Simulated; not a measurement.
# The GaAs/GaP superlattice along [001]: levels across the interface, part 3 of 5

How do the two sides of the GaAs/GaP superlattice along [001] line up?

DFT, PBE, plane-wave PAW, default files, scalar-relativistic.

So far: Set-up; Relaxation; Layer-resolved bands, DOS and potential.

### Step 3. Layer-resolved bands, DOS and potential (continued)

Maxima picked by a test of local sharpness, so broad peaks and shoulders can be missing; peaks within 0.45 eV of a curve's cut are left out. Valence peaks, by row:

| photon energy (eV) | binding energy (eV) | height (% of the maximum within 13 eV) | main shell | its share (%) |
| --- | --- | --- | --- | --- |
| 21.2 | 10.55 | 11.43 | Ga 4p | 65.66 |
| 21.2 | 6.499 | 46.16 | As 4p | 71.02 |
| 21.2 | 2.799 | 93.49 | As 4p | 61.69 |
| 21.2 | 2.599 | 93.3 | As 4p | 62.29 |
| 21.2 | 2.049 | 100 | As 4p | 64.41 |
| 21.2 | 1.449 | 81.47 | As 4p | 68.82 |
| 150 | 14.85 | 2042 | Ga 3d | 99.87 |
| 150 | 10.8 | 49.92 | Ga 3d | 58.54 |
| 150 | 6.599 | 28.53 | P 3p | 32.7 |
| 150 | 3.749 | 23.15 | P 3p | 53.39 |
| 150 | 2.799 | 30.71 | P 3p | 58.34 |
| 150 | 2.049 | 31.37 | P 3p | 60.16 |
| 1487 | 14.85 | 1174 | Ga 3d | 99.27 |
| 1487 | 10.7 | 100 | As 4s | 40.4 |
| 1487 | 6.549 | 77.53 | Ga 4s | 54.25 |
| 1487 | 3.399 | 49.51 | As 4p | 44.43 |
| 1487 | 2.799 | 64.38 | As 4p | 47.4 |
| 1487 | 2.049 | 64.02 | As 4p | 53.23 |
| 1487 | 1.449 | 50.4 | As 4p | 58.85 |
| 5415 | 14.85 | 144.9 | Ga 3d | 93.56 |
| 5415 | 10.7 | 100 | As 4s | 58.85 |
| 5415 | 6.549 | 80.25 | Ga 4s | 73.38 |
| 5415 | 3.649 | 31.52 | As 4p | 36.38 |
| 5415 | 2.799 | 38.81 | As 4p | 44.8 |
| 5415 | 2.049 | 35.8 | As 4p | 54.24 |
| 5415 | 1.399 | 27.32 | As 4p | 62.66 |
| 5950 | 14.85 | 122.6 | Ga 3d | 92.4 |
| 5950 | 10.7 | 100 | As 4s | 59.84 |
| 5950 | 6.549 | 80.12 | Ga 4s | 74.52 |
| 5950 | 3.649 | 30.31 | As 4p | 35.24 |
| 5950 | 2.799 | 36.98 | As 4p | 43.78 |
| 5950 | 2.049 | 33.81 | As 4p | 53.48 |
| 5950 | 1.399 | 25.69 | As 4p | 62.06 |

From the valence-band maximum. Table of planar mean, electrostatic potential by z:

z (Å), planar mean, electrostatic potential (eV) and a bar from the least value:
```
      0.0      -2.98 #################
      0.5      -2.56 ###################
      1.0      -1.96 ######################
      1.5      -0.50 ##############################
      2.0      -1.97 ######################
      2.5      -2.57 ###################
      3.0      -2.94 #################
      3.5      -2.55 ###################
      4.0      -1.90 #######################
      4.5      -0.49 ##############################
      5.0      -2.00 ######################
      5.5      -2.55 ###################
      6.0      -2.93 #################
      6.5      -2.53 ###################
      7.0      -1.86 #######################
      7.5      -0.47 ##############################
      8.0      -2.03 ######################
      8.5      -2.55 ###################
      9.0      -2.93 #################
      9.5      -2.54 ###################
     10.0      -1.82 #######################
     10.5      -0.49 ##############################
     11.0      -2.08 ######################
     11.5      -2.58 ###################
     12.0      -2.97 #################
     12.5      -2.80 ##################
     13.0      -5.05 ######
     13.5      -6.05 #
     14.0      -3.17 ################
     14.5      -2.93 #################
     15.0      -2.91 #################
     15.5      -3.36 ###############
     16.0      -6.22 
     16.5      -4.78 ########
     17.0      -2.77 ##################
     17.5      -3.01 #################
     18.0      -2.77 ##################
     18.5      -4.71 ########
     19.0      -6.24 
     19.5      -3.41 ###############
     20.0      -2.90 #################
     20.5      -2.93 #################
     21.0      -3.14 ################
     21.5      -6.02 #
     22.0      -5.12 ######
     22.5      -2.80 ##################
```

Shapes are the site's partial DOS without matrix elements, which overweights lines from ligand s bands. Table of intensity by emission energy less the core level's binding energy, zero at the valence-band maximum; read off at these points; 7 of 15 lines; values in % of the unpolarised maximum:

```
emission energy less the core level's binding energy (eV)  Ga K-beta valence  Ga K-beta valence, E along x  Ga K-beta valence, E along y  Ga K-beta valence, E along z  Ga L3-N1  As K-beta valence  As K-beta valence, E along x
                                                    -16.0               4.34                          4.24                          4.24                          4.54      2.01               2.63                          2.57
                                                    -15.0               6.32                          6.17                          6.17                          6.63      3.27               3.50                          3.41
                                                    -14.0               9.10                          8.86                          8.86                          9.58      5.58               3.86                          3.77
                                                    -13.0               15.6                          15.1                          15.1                          16.5      13.9               4.39                          4.29
                                                    -12.0               28.1                          27.3                          27.3                          29.9      29.1               5.64                          5.50
                                                    -11.0               40.3                          39.0                          39.0                          42.9      35.1               7.01                          6.82
                                                    -10.7               41.2                          40.0                          40.0                          43.7      32.7               7.38                          7.17
                                                    -10.0               36.0                          35.1                          35.1                          37.7      21.5               8.38                          8.08
                                                     -9.0               22.6                          22.2                          22.2                          23.3      13.2               11.5                          10.9
                                                     -8.0               18.5                          18.3                          18.3                          19.1      23.6               19.3                          18.1
                                                     -7.0               24.1                          23.8                          23.8                          24.7      79.3               34.2                          32.3
                                                     -6.0               31.4                          30.9                          30.9                          32.2      85.7               44.8                          43.3
                                                     -5.0               42.8                          42.1                          42.1                          44.1      43.2               50.1                          49.1
                                                     -4.0               72.4                          71.3                          71.3                          74.6      27.4               68.5                          67.6
                                                     -3.0               97.8                          96.3                          96.3                           101      21.8               92.4                          91.5
                                                     -2.7               99.9                          98.4                          98.4                           103      19.7               97.1                          96.4
                                                     -2.6               99.9                          98.5                          98.5                           103      18.9               98.2                          97.7
                                                     -2.0               92.4                          91.6                          91.6                          94.0      14.0               99.1                           100
                                                     -1.0               60.0                          60.7                          60.7                          58.6      6.96               78.3                          83.0
                                                      0.0               29.2                          30.0                          30.0                          27.6      2.93               44.6                          48.9
                                                      1.0               14.4                          14.6                          14.6                          13.8      1.70               22.2                          24.2
```

Sums over each group's atoms; left-over states aren't shared out by site. Site centres, by row:

| group | element | shell | occupied states | centre of occupied part (eV) | centre up to the window's top (eV) |
| --- | --- | --- | --- | --- | --- |
| GaAs middle | As | 4s | 1.459 | -10.27 | -8.354 |
| GaAs middle | As | 4p | 3.554 | -3.301 | -2.471 |
| GaAs middle | Ga | 4s | 1.118 | -7.008 | -4.148 |
| GaAs middle | Ga | 4p | 1.839 | -4.764 | -2.728 |
| GaAs middle | Ga | 3d | 9.986 | -14.75 | -14.74 |
| GaP middle | P | 3s | 1.338 | -9.949 | -7.688 |
| GaP middle | P | 3p | 3.664 | -3.594 | -2.742 |
| GaP middle | Ga | 4s | 1.091 | -7.419 | -4.294 |
| GaP middle | Ga | 4p | 1.872 | -5.264 | -3.202 |
| GaP middle | Ga | 3d | 9.985 | -14.83 | -14.82 |
| other atoms | Ga | 4s | 6.624 | -7.213 | -4.225 |
| other atoms | Ga | 4p | 11.14 | -5.016 | -2.969 |
| other atoms | Ga | 3d | 59.91 | -14.79 | -14.78 |
| other atoms | As | 4s | 4.373 | -10.28 | -8.349 |
| other atoms | As | 4p | 10.67 | -3.3 | -2.485 |
| other atoms | P | 3s | 4.018 | -9.944 | -7.699 |
| other atoms | P | 3p | 10.98 | -3.596 | -2.731 |

Shapes are the site's partial DOS without matrix elements, which overweights lines from ligand s bands. Emission peaks, by row:

```
                        line  energy (eV)  height (%)
           Ga K-beta valence        -10.7       41.27
           Ga K-beta valence       -2.649         100
Ga K-beta valence, E along x        -10.7       40.02
Ga K-beta valence, E along x       -2.649       98.53
Ga K-beta valence, E along y        -10.7       40.02
Ga K-beta valence, E along y       -2.649       98.53
Ga K-beta valence, E along z       -10.75       43.77
Ga K-beta valence, E along z       -2.699         103
                    Ga L3-N1       -11.15       35.44
                    Ga L3-N1       -6.499         100
           As K-beta valence       -2.249         100
As K-beta valence, E along x       -2.149       100.4
As K-beta valence, E along y       -2.149       100.4
As K-beta valence, E along z       -2.399       99.92
                    As L3-N1       -10.85         100
                    As L3-N1       -5.949       14.88
                    P K-beta       -6.499       39.68
                    P K-beta       -2.399         100
         P K-beta, E along x       -6.499       39.42
         P K-beta, E along x       -2.399       100.5
         P K-beta, E along y       -6.499       39.42
         P K-beta, E along y       -2.399       100.5
         P K-beta, E along z       -6.499       40.21
         P K-beta, E along z       -2.499       99.14
                      P L2,3       -14.95        8.43
                      P L2,3       -10.45         100
                      P L2,3       -6.199       14.55
```

Broadened DOS, unweighted empty DOS against E, zero at the valence-band maximum; read off at these points:

```
E (eV)  broadened DOS, unweighted empty DOS (states/eV/cell)
 -0.97                                                     0
 -0.77                                                     0
 -0.57                                                     0
 -0.47                                                     0
 -0.27                                                     0
 -0.07                                                     0
  0.03                                                1.8e-5
  0.13                                                9.8e-5
  0.33                                               0.00174
  0.43                                               0.00585
  0.63                                                0.0441
  0.83                                                 0.209
  1.03                                                 0.702
  1.23                                                  1.78
  1.43                                                  3.43
  1.53                                                  4.34
  1.73                                                  6.21
  1.93                                                  8.35
  2.13                                                  10.6
  2.33                                                  11.6
  2.43                                                  11.5
  2.63                                                  10.5
  2.83                                                  9.27
```

Recipe: projected DOS times atomic cross section and asymmetry factor (linear light, 0° from the polarisation), occupied states only, Fermi edge at 300 K, a Lorentzian width of 0.05 eV growing by 0.05 eV per eV of binding energy, and a resolution of 0.15 eV. Curves are cut 10 eV under the photon energy, above any shell that the free atom's threshold puts out of reach, or at the lower edge of the window: 11.2 eV at 21.2 eV, 16.8 eV at 150 eV, 16.8 eV at 1486.7 eV, 16.8 eV at 5414.7 eV and 16.8 eV at 5950 eV. Matrix elements of the solid and inelastic losses aren't modelled, nor non-dipole terms, which matter above 3 keV.

How the area divides among the shells (%):

| shell | 21.2 eV | 150 eV | 1486.7 eV | 5414.7 eV | 5950 eV |
| --- | --- | --- | --- | --- | --- |
| Ga 4s | 0.2 | 0.7 | 4.9 | 21.9 | 23.4 |
| Ga 4p | 17.2 | 0.3 | 2.6 | 4.2 | 4.2 |
| Ga 3d | 0.0 | 94.4 | 75.9 | 28.1 | 24.8 |
| As 4s | 0.1 | 0.7 | 5.1 | 23.6 | 25.3 |
| As 4p | 62.9 | 0.6 | 6.2 | 11.2 | 11.0 |
| P 3s | 1.1 | 1.0 | 3.8 | 10.1 | 10.4 |
| P 3p | 18.5 | 2.3 | 1.5 | 0.9 | 0.8 |

Regions along c: GaAs middle from 3.1 to 7.4 Å, GaP middle from 14.7 to 18.9 Å.

States with weight above 0.08 nearest the zero at M of the zone, within the window kept, -7.2 to 3.7 eV (levels that the program groups as degenerate share a row):

| E (eV) | weight, total | weight, GaAs middle | weight, GaP middle |
| --- | --- | --- | --- |
| -2.96 | 2.00 | 0.54 | 0.20 |
| 1.22 | 2.00 | 0.37 | 0.35 |
| 1.36 | 1.00 | 0.15 | 0.16 |
| 1.36 | 1.00 | 0.21 | 0.21 |
| 2.22 | 2.00 | 0.35 | 0.21 |
| 2.24 | 2.00 | 0.37 | 0.55 |
| 2.36 | 1.00 | 0.12 | 0.12 |
| 2.36 | 1.00 | 0.29 | 0.26 |
| 2.36 | 1.00 | 0.28 | 0.28 |
| 2.37 | 1.00 | 0.05 | 0.06 |

States with weight above 0.08 nearest the zero at Γ of the zone, within the window kept, -7.2 to 3.7 eV (levels that the program groups as degenerate share a row):

```csv
E (eV),"weight, total","weight, GaAs middle","weight, GaP middle"
-1.74,2.00,0.55,0.35
-1.62,2.00,0.30,0.31
-0.81,2.00,0.32,0.71
-0.65,2.00,0.29,0.09
-0.46,1.00,0.18,0.19
0.00,2.00,0.64,0.12
0.88,1.00,0.21,0.15
1.42,1.00,0.00,0.46
1.46,1.00,0.01,0.44
1.70,1.00,0.13,0.08
```

The largest force component on a free atom is 0.001 eV/Å, so the atoms are at rest for these settings too.

Cost of the run (SCF, states at listed k-points, fields at the nuclei and DOS, PBE, Ga2AsP, 16 atoms, k-mesh 6×6×1, cutoff 420 eV, dense mesh 10×10×2): 2.2 min of wall time on 4 threads of Arm Neoverse V1, shared host.

[end of part 3 of 5]

[Logs are printed without paths, hosts, clocks, repeated set-up lines and the standing remarks that a program may print on its own settings, such as how far it seeks lower states.]

[Hosts, paths, dates, database ids (printed as entryN), source tags and the programs' standing remarks are cut or masked in the printed files.]

[Maps of the electrostatic potential energy from the program leave out the sawtooth potential of an applied field or a dipole correction, so their vacuum need not be flat; work functions include it.]
